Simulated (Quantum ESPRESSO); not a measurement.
# Core-hole calculation of the Ti K edge in LiTiO2 (I4_1/amd), part 2 of 4

What does one-electron theory with a core hole give for the Ti K edge of LiTiO2 (I4_1/amd)?

Quantum ESPRESSO 7.5; X-ray absorption near-edge structure, plane-wave PAW PBEsol+U, one-electron final states by a Lanczos continued fraction.

So far. Step 2 (Ground state of the crystal): The mesh shows no gap, so the system is treated as a metal and the core electron is put at the Fermi level (neutral cell). Step 3 (Spectrum without a core hole, Ti atom 1): Main maxima below 30 eV (height): 7.5 eV (0.67), 11.1 eV (0.74), 17.8 eV (3.48), 21.9 eV (1.49) and 25.0 eV (1.14). A K edge sees empty p states.

## (6) The atom with a core hole

Level of this step: all-electron atom with a core hole and its PAW potential, PBEsol, scalar-relativistic (Quantum ESPRESSO).

The frozen core must hold the hole, so the absorber gets a data set of its own.

Contents of Ti.pbesol-nx-kjpaw-1sch.ld1.in:

```
&input
   title='Ti', zed=22., rel=1, iswitch=3, dft='PBESOL',
   config='1s1 2s2 2p6 3s2 3p6 4s2 4p0 3d3'
/
&inputp
   file_pseudopw='Ti.pbesol-nx-kjpaw-1sch.UPF', author='',
   lpaw=.true.,
   pseudotype=3,
   lloc=-1,
   rcloc=2.55,
   which_augfun='PSQ',
   rmatch_augfun_nc=.true.,
   nlcc=.true.,
   new_core_ps=.true.,
   rcore=1.3,
   tm=.true.,
   zval=5,
   lgipaw_reconstruction=.true., use_paw_as_gipaw=.true.
/
6
4S  1  0  2.00  0.00  2.00  2.75  0.0
4S  1  0  0.00  3.00  2.00  2.75  0.0
4P  2  1  0.00  0.00  2.00  2.75  0.0
4P  2  1  0.00  3.00  2.00  2.75  0.0
3D  3  2  3.00  0.00  1.20  2.30  0.0
3D  3  2  0.00  0.30  1.20  2.30  0.0
```

Started as:

```
ld1.x < Ti.pbesol-nx-kjpaw-1sch.ld1.in > Ti.pbesol-nx-kjpaw-1sch.ld1.out
```

The program printed:

```text
     [... banner and references ...]
PAW data will be used for GIPAW calculation
     --------------------------- All-electron run ----------------------------

     Ti
     scalar relativistic calculation

     atomic number is 22.00
     dft =PBESOL   lsd =0 sic =0 latt =0  beta=0.20 tr2=1.0E-14
     Exchange-correlation= PBESOL
                           (   1   4  10   8   0   0   0)
     mesh =1177 r(mesh) = 100.37945 a.u. xmin = -7.00 dx = 0.01250
     1 Ry =  13.60569312 eV, c = 137.03599908

     n l     nl                  e(Ry)          e(Ha)          e(eV)
     1 0     1S 1( 1.00)      -375.2499      -187.6250     -5105.5354
     2 0     2S 1( 2.00)       -42.9929       -21.4965      -584.9488
     2 1     2P 1( 6.00)       -36.9039       -18.4519      -502.1028
[...]
final scf error:  7.9E-15 reached in  34 iterations

     Etot =   -1339.233061 Ry,    -669.616530 Ha,  -18221.194045 eV

     Ekin =    1348.218736 Ry,     674.109368 Ha,   18343.450390 eV
     Encl =   -3264.281020 Ry,   -1632.140510 Ha,  -44412.805822 eV
     Eh   =     647.016549 Ry,     323.508274 Ha,    8803.108610 eV
     Exc  =     -70.187326 Ry,     -35.093663 Ha,    -954.947223 eV

     normalization and overlap integrals

     s(1S/1S) =  1.000000  <r> =   0.0687  <r2> =    0.0063  r(max) =   0.0449
     s(1S/2S) = -0.002294
     s(1S/3S) = -0.000832
     s(1S/4S) = -0.000221
     s(2S/2S) =  1.000000  <r> =   0.3142  <r2> =    0.1166  r(max) =   0.2616
[...]
s(2P/2P) =  1.000000  <r> =   0.2753  <r2> =    0.0933  r(max) =   0.2089
     s(2P/3P) = -0.000379
     s(2P/4P) = -0.000073
     s(3S/3S) =  1.000000  <r> =   0.9642  <r2> =    1.0732  r(max) =   0.8365
[...]
Ekin =    1348.218736 Ry,     674.109368 Ha,   18343.450390 eV
     Encl =   -3264.281020 Ry,   -1632.140510 Ha,  -44412.805822 eV
     Eh   =     647.016549 Ry,     323.508274 Ha,    8803.108610 eV
     Exc  =     -70.187326 Ry,     -35.093663 Ha,    -954.947223 eV

     normalization and overlap integrals

[...]
s(2S/4S) = -0.000124
     s(2P/2P) =  1.000000  <r> =   0.2753  <r2> =    0.0933  r(max) =   0.2089
     s(2P/3P) = -0.000379
     s(2P/4P) = -0.000073
     s(3S/3S) =  1.000000  <r> =   0.9642  <r2> =    1.0732  r(max) =   0.8365
     s(3S/4S) = -0.000070
     s(3P/3P) =  1.000000  <r> =   1.0188  <r2> =    1.2243  r(max) =   0.8470
     s(3P/4P) = -0.000043
     s(4S/4S) =  1.000000  <r> =   3.3909  <r2> =   13.2806  r(max) =   2.8122
     s(4P/4P) =  1.000000  <r> =   4.6492  <r2> =   25.6325  r(max) =   3.6563
     s(3D/3D) =  1.000000  <r> =   1.4284  <r2> =    2.7640  r(max) =   0.8904

     ------------------------ End of All-electron run ------------------------

     ---------------------- Testing the pseudopotential ----------------------

     Ti
     scalar relativistic calculation

     atomic number is 22.00   valence charge is  5.00
     dft = SLA  PW   PSX  PSC   lsd =0 sic =0 latt =0  beta=0.20 tr2=1.0E-14
     mesh =1177 r(mesh) = 100.37945 xmin = -7.00 dx = 0.01250

     n l     nl             e AE (Ry)        e PS (Ry)    De AE-PS (Ry)
[...]
2 1     4P   1( 0.00)       -0.10859       -0.10859       -0.00000
     3 2     3D   1( 3.00)       -0.40361       -0.40361        0.00000

     eps = 3.6E-18  iter =  4

     Etot =   -1339.233061 Ry,    -669.616530 Ha,  -18221.194045 eV
     Etotps =   -77.014915 Ry,     -38.507457 Ha,   -1047.841295 eV

     Ekin =      31.064069 Ry,      15.532034 Ha,     422.648189 eV
     Encl =     -48.927781 Ry,     -24.463890 Ha,    -665.696372 eV
     Ehrt =      11.036122 Ry,       5.518061 Ha,     150.154092 eV
     Ecxc =     -70.187325 Ry,     -35.093662 Ha,    -954.947204 eV
     (Ecc =     -16.411763 Ry,      -8.205882 Ha,    -223.293415 eV)

     ---------------------- End of pseudopotential test ----------------------
```

Run time: 1 s. Hardware: 1 MPI rank of Intel Xeon Platinum 8375C at 2.90GHz (Ice Lake), shared host; peak memory 0.13 GiB.

Removing the core electron and adding it to the valence shell costs the free atom 4979.2 eV.

## (7) Supercell with XCH, Ti atom 1

The holes are 5.1 Å apart. The excited electron is kept in the cell, where it fills the lowest empty states and screens the hole.

Contents of scf.in:

```
&control
   calculation='scf', prefix='x', pseudo_dir='../pp', outdir='tmp', tprnfor=.true.
/
&system
   ibrav=0, nat=16, ntyp=4, nbnd=48
   ecutwfc=50, ecutrho=360
   occupations='smearing', smearing='mv', degauss=0.015
/
&electrons
   conv_thr=1.6e-07, electron_maxstep=120
   mixing_beta=0.3, mixing_mode='local-TF'
/
ATOMIC_SPECIES
Ti0 1.0 Ti.pbesol-nx-kjpaw-1sch.UPF
Ti 1.0 Ti.pbesol-nx-kjpaw.UPF
O 1.0 O.pbesol-n-kjpaw.UPF
Li 1.0 Li.pbesol-sl-kjpaw.UPF
CELL_PARAMETERS angstrom
  -2.02303721 2.02303721 4.20768177
  2.02303721 -2.02303721 4.20768177
  4.04607443 4.04607443 0.00000000
ATOMIC_POSITIONS crystal
Ti0  0.50000000 0.00000000 0.25000000
Ti   0.00000000 0.50000000 0.75000000
Ti   0.00000000 0.00000000 0.00000000
Ti   0.50000000 0.50000000 0.50000000
O    0.75017852 0.75017852 0.00000000
O    0.25017852 0.25017852 0.50000000
O    0.74982148 0.24982148 0.25000000
O    0.24982148 0.74982148 0.75000000
O    0.25017852 0.75017852 0.25000000
O    0.75017852 0.25017852 0.75000000
O    0.24982148 0.24982148 0.00000000
O    0.74982148 0.74982148 0.50000000
Li   0.00000000 0.50000000 0.25000000
Li   0.50000000 0.00000000 0.75000000
Li   0.50000000 0.50000000 0.00000000
Li   0.00000000 0.00000000 0.50000000
K_POINTS automatic
5 5 5 0 0 0
HUBBARD (ortho-atomic)
U Ti0-3d 2
U Ti-3d 2
```

Started as:

```
OMP_NUM_THREADS=1 mpirun --oversubscribe --bind-to none -np 4 pw.x -nk 4 -in scf.in > scf.out
```

The program printed:

```text
     [... banner and references ...]
[banner, memory and clock lines left out]
using ibrav=0 with symmetry is DISCOURAGED, use correct ibrav instead

     G-vector sticks info

     bravais-lattice index     =            0
     lattice parameter (alat)  =       9.6153  a.u.
     unit-cell volume          =     929.6880 (a.u.)^3
     number of atoms/cell      =           16
     number of atomic types    =            4
     number of electrons       =        77.00
     number of Kohn-Sham states=           48
     kinetic-energy cutoff     =      50.0000  Ry
     charge density cutoff     =     360.0000  Ry
     scf convergence threshold =      1.6E-07
     mixing beta               =       0.3000
     number of iterations used =            8  local-TF  mixing
     Exchange-correlation= SLA  PW   PSX  PSC
                           (   1   4  10   8   0   0   0)
     Hubbard projectors: ortho-atomic
     Hubbard parameters of DFT+U (Dudarev formulation) in eV:
     U(Ti0-3d) =  2.0000
     U(Ti-3d) =  2.0000

     Internal variables: lda_plus_u =T, lda_plus_u_kind = 0

     Internal variables: orbital_resolved =F, hub_pot_fix =F, apply_U = F

     celldm(1)=   9.615335  celldm(2)=   0.000000  celldm(3)=   0.000000
     celldm(4)=   0.000000  celldm(5)=   0.000000  celldm(6)=   0.000000

     crystal axes: (cart. coord. in units of alat)
               a(1) = (  -0.397593   0.397593   0.826946 )
               a(2) = (   0.397593  -0.397593   0.826946 )
               a(3) = (   0.795185   0.795185   0.000000 )

     reciprocal axes: (cart. coord. in units 2 pi/alat)
               b(1) = ( -0.628784  0.628784  0.604634 )
[...]
0.000 -0.001  0.001 -0.000  0.174

     Number of occupied Hubbard levels =   10.2775

          k = 0.0000 0.0000 0.0000 (  5569 PWs)   bands (ev):

   -35.2953 -35.2581 -35.2522 -35.2226 -10.8600  -9.8245  -9.7246  -9.7099
    -9.6256  -9.5847  -9.5534  -9.4813   1.8451   1.8506   2.5099   2.6179
     2.6587   3.0201   3.1211   3.3759   3.3762   3.4623   3.4664   4.0490
     4.0875   4.2435   4.4161   4.5688   4.6456   5.2171   5.2202   6.2027
     6.2660   6.2799   6.3264   6.3326   8.8555   9.4237   9.4275  10.3052
    10.5590  10.5783  11.0012  11.0226  11.1249  11.1371  11.2147  11.4770

     [... bands of 26 further k-points ...]

     the Fermi energy is     9.8411 ev

!    total energy              =    -724.96779081 Ry
     total all-electron energy =     -7718.308557 Ry
     estimated scf accuracy    <       0.00000001 Ry
     smearing contrib. (-TS)   =       0.00074270 Ry
     internal energy E=F+TS    =    -724.96853351 Ry

     The total energy is F=E-TS. E is the sum of the following terms:
     one-electron contribution =     -56.68382649 Ry
     hartree contribution      =      78.77585025 Ry
     xc contribution           =    -157.19232818 Ry
     ewald contribution        =    -282.60907612 Ry
     Hubbard energy            =       0.53394063 Ry
     one-center paw contrib.   =    -307.79309360 Ry

     convergence has been achieved in  21 iterations

     Forces acting on atoms (cartesian axes, Ry/au):

     atom    1 type  1   force =     0.00000000    0.00000000    0.00000000
     atom    2 type  2   force =     0.00000000    0.00000000    0.00000000
     atom    3 type  2   force =     0.03217873    0.03217873    0.00000000
[...]
atom   15 type  4   force =     0.00404703    0.00404703    0.00000000
     atom   16 type  4   force =    -0.00404703   -0.00404703    0.00000000

     Total force =     0.069771     Total SCF correction =     0.000181

     XML data file, charge density, pseudopotentials, collected wavefunctions
```

The job ended after 2.3 min (4 MPI ranks; peak memory 0.28 GiB).

Energy with the hole: -105012.938 eV, cores included.

(Part 2 of 4 ends here.)

[Banner, clock and machine lines of the logs are left out without a mark of their own.]

[Logs are printed without paths, hosts, clocks, repeated set-up lines and the standing remarks that a program may print on its own settings, such as how far it seeks lower states.]

[Hosts, paths, dates, database ids (printed as entryN), source tags and the programs' standing remarks are cut or masked in the printed files.]

[Lists of maxima count a maximum above −3 eV only where it reaches 4 % of the highest in the window and stands out from its surroundings by 2 % of it (1.5 % where it reaches 55 %); shoulders and weaker maxima are passed over, and of the rest the first, up to two pre-edge ones and the few strongest are named.]
